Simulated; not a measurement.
# MnAlGe: which magnetic order is lowest, part 2 of 2

A self-consistent run ends on one state, which hangs on the start. Several orders of MnAlGe are therefore started and their energies compared.

Plane-wave spin-polarised DFT; first run at PBEsol; each input names its own settings.

So far, largest site moment (μB): step 2 (run 1 (ferro ++)) 1.76; step 3 (run 2 (antiferro +−)) 1.99; step 4 (order 3, typed as antiferro q=(1/2,1/2,0) +−+−) 1.62; step 5 (order 4, typed as antiferro q=(0,1/2,1/2) +−+−) 1.89.

### Step 6. Run 5 (antiferro q=(0,0,1/2) +−−+)

Level of this step: PBEsol; plane-wave spin-polarised DFT, collinear, default PAW files, self-consistent single point.

This order needs a doubled cell of 12 atoms.

This run holds the same structure in another cell (b 7.828 → 3.914 Å, c 7.108 → 11.866 Å, α 56.6 → 90.0°).

input.yaml

```yaml
crystal:
  lattice:
    - [3.914, 0.0, 0.0]
    - [0.0, 3.914, 0.0]
    - [0.0, 0.0, 11.866]
  atoms:
    - { symbol: Mn, position: [0.0, 0.0, 0.0], spin: 3.5 }
    - { symbol: Mn, position: [0.0, 0.0, 0.5], spin: -3.5 }
    - { symbol: Mn, position: [0.5, 0.5, 0.0], spin: -3.5 }
    - { symbol: Mn, position: [0.5, 0.5, 0.5], spin: 3.5 }
    - { symbol: Al, position: [0.5, 0.0, 0.3635] }
    - { symbol: Al, position: [0.5, 0.0, 0.8635] }
    - { symbol: Al, position: [0.0, 0.5, 0.1365] }
    - { symbol: Al, position: [0.0, 0.5, 0.6365] }
    - { symbol: Ge, position: [0.5, 0.0, 0.14] }
    - { symbol: Ge, position: [0.5, 0.0, 0.64] }
    - { symbol: Ge, position: [0.0, 0.5, 0.36] }
    - { symbol: Ge, position: [0.0, 0.5, 0.86] }
magnetization:
  spin_polarized: true
kpoints:
  mp_grid: { grid: [10, 10, 3] }
hamiltonian:
  xc: pbesol
scf:
  occupations: { method: fermi_dirac, width: 0.1 }
  lower_state_search: "off"
checkpoint:
  write: ground.run
  compress: false
  write_wavefunctions: false
  write_every: 100000
```

Command:

```console
$ dft run input.yaml --threads 4 --pin off --max-ram 15360MiB --backend cpu --events-out ev --progress --plain --runs-dir out
```

Numbers of over 12 decimals in the logs are rounded to 6 here.

The log of the run:

```text
[...]
Crystal: 12 atoms, lattice volume = 181.780 Å³
Basis set: ecut = 420 eV, 3583 PW (Γ)
Bands: 86, of which v1, the nominal top of the filled ones, is band 64 counted from 1 (63 counted from 0)
Symmetry: 16 space group operations
[...]
k-points: 42 of 300
[...]
Starting moments: Σ|m| = 14 μB on 4 of 12 sites
[...]
Free energy (F): -34588.903458 eV
[...]
Internal energy: -34588.485076 eV  (E = F + TS)
E sigma→0 (E₀):  -34588.694267 eV
Entropy (-TS):   -0.418382 eV (-34.865 meV/atom)
Fermi energy:    12.133103 eV
[...]
[key lines of the parts left out:]
SCF converged after 13 iterations
Magnetization: 0.0000 μB (64.0000 up, 64.0000 down)
```

Elapsed: 15 s, on 4 threads of Arm Neoverse V1, shared host; peak memory 1.1 GiB; 60 s of CPU time.

The run ends antiferromagnetic, with moments up to 1.82 μB, 62.3 meV an atom above the first run in free energy.

### Step 7. Order 6, typed as antiferro q=(0,1/2,0) +−+−

The cell is doubled to 12 atoms to hold this order.

This run holds the same structure in another cell (b 3.914 → 7.828 Å, c 11.866 → 5.933 Å).

input.yaml, the sections that differ from step 6:

```yaml
crystal:
  lattice:
    - [3.914, 0.0, 0.0]
    - [0.0, 7.828, 0.0]
    - [0.0, 0.0, 5.933]
  atoms:
    - { symbol: Mn, position: [0.0, 0.0, 0.0], spin: 3.5 }
    - { symbol: Mn, position: [0.0, 0.5, 0.0], spin: -3.5 }
    - { symbol: Mn, position: [0.5, 0.25, 0.0], spin: 3.5 }
    - { symbol: Mn, position: [0.5, 0.75, 0.0], spin: -3.5 }
    - { symbol: Al, position: [0.5, 0.0, 0.727] }
    - { symbol: Al, position: [0.5, 0.5, 0.727] }
    - { symbol: Al, position: [0.0, 0.25, 0.273] }
    - { symbol: Al, position: [0.0, 0.75, 0.273] }
    - { symbol: Ge, position: [0.5, 0.0, 0.28] }
    - { symbol: Ge, position: [0.5, 0.5, 0.28] }
    - { symbol: Ge, position: [0.0, 0.25, 0.72] }
    - { symbol: Ge, position: [0.0, 0.75, 0.72] }
kpoints:
  mp_grid: { grid: [10, 5, 6] }
# magnetization, hamiltonian, scf, checkpoint: as in step 6
```

The log of the run:

```text
[...]
Crystal: 12 atoms, lattice volume = 181.780 Å³
Basis set: ecut = 420 eV, 3561 PW (Γ)
Bands: 86, of which v1, the nominal top of the filled ones, is band 64 counted from 1 (63 counted from 0)
Symmetry: 4 space group operations
[...]
k-points: 96 of 300
[...]
Starting moments: Σ|m| = 14 μB on 4 of 12 sites
[...]
Free energy (F): -34589.367838 eV
[...]
Internal energy: -34589.144042 eV  (E = F + TS)
E sigma→0 (E₀):  -34589.255940 eV
Entropy (-TS):   -0.223796 eV (-18.650 meV/atom)
Fermi energy:    12.083221 eV
[...]
[key lines of the parts left out:]
SCF converged after 13 iterations
Magnetization: 0.0000 μB (64.0000 up, 64.0000 down)
```

Elapsed: 40 s, on 4 threads; peak memory 1.9 GiB; 2.6 min of CPU time.

The run ends antiferromagnetic, with moments up to 1.90 μB, 23.6 meV an atom above the first run in free energy.

### Step 8. The states side by side

Lowest of the starts tried; no proof of the ground state. Ranking, by row:

```tsv
typed order	final state	order kept	energy over the lowest (meV an atom)	energy (meV a magnetic atom)	largest moment (μB)	net moment (μB a cell)	atoms
ferro ++	ferromagnetic	yes	0	0	1.756	3.469	6
antiferro q=(0,1/2,1/2) +-+-	antiferromagnetic	yes	23.42	70.26	1.892	0	12
antiferro q=(0,1/2,0) +-+-	antiferromagnetic	yes	23.62	70.88	1.9	0	12
antiferro q=(1/2,1/2,0) +-+-	antiferromagnetic	yes	35.22	105.7	1.622	0	12
antiferro +-	antiferromagnetic	yes	49.7	149.1	1.99	0	6
antiferro q=(0,0,1/2) +--+	antiferromagnetic	yes	62.32	187	1.821	0	12
```

### Step 9. Against a Heisenberg model

Couplings from a run on the lowest state (constrained moments), the nearest shells, then any above a tenth of the largest J:

```tsv
pair	distance (Å)	mean J (meV)	range within the shell (meV)
Mn–Mn	2.77	5.42	0
Mn–Mn	3.91	3.06	0
Mn–Mn	5.54	-0.691	0
Mn–Mn	5.93	0.195	0
Mn–Mn	6.19	0.513	0
Mn–Mn	6.55	-0.429	0
Mn–Mn	7.11	0.797	0
Mn–Mn	7.83	-0.0498	0
```

With E = −Σ J e·e over ordered pairs, summed pair by pair out to 11.74 Å, the orders cost (meV a magnetic atom):

```tsv
typed order	self-consistent	from the couplings
ferro ++	0.0	0.0
antiferro q=(0,1/2,1/2) +-+-	70.3	36.4
antiferro q=(0,1/2,0) +-+-	70.9	37.9
antiferro q=(1/2,1/2,0) +-+-	105.7	60.6
antiferro +-	149.1	43.5
antiferro q=(0,0,1/2) +--+	187.0	67.1
```

### Step 10. Results

```json
{
 "lowest state found": "ferromagnetic (typed ferro ++)",
 "largest site moment in that state": "1.76 μB",
 "net moment a cell in that state": "3.47 μB",
 "next state": "antiferromagnetic, 70.3 meV a magnetic atom higher"
}
```

**Reading.** Of the runs that finished, the ferromagnetic state from the start «ferro ++» lies lowest, with moments up to 1.76 μB, 70 meV a magnetic atom below the next, an antiferromagnetic state. The couplings rank the orders otherwise than the self-consistent runs; why was not tested.

To bear in mind: The k meshes of the cells are not all equivalent, which blurs small differences. Only free energies at a smearing of 0.1 eV are compared; with states at the Fermi level the differences shift at zero width. Only 6 distinct collinear end states were compared; further patterns, canted and longer-period orders are not in the ranking. The cell is a database entry; whether it is the phase that this substance takes at low temperature was not checked, so the results belong to this structure alone. The program's own search for lower states was off in the run that this rests on.

[Logs and program files are shortened in this print: banners, set-up blocks, solver, clock and traceback lines can be left out without a mark of their own.]

[Logs are printed without paths, hosts, clocks, repeated set-up lines and the standing remarks that a program may print on its own settings, such as how far it seeks lower states.]

[Hosts, paths, dates, database ids (printed as entryN), source tags and the programs' standing remarks are cut or masked in the printed files.]

[Where a cell is said to come from a database of computed structures, the database is the Materials Project.]
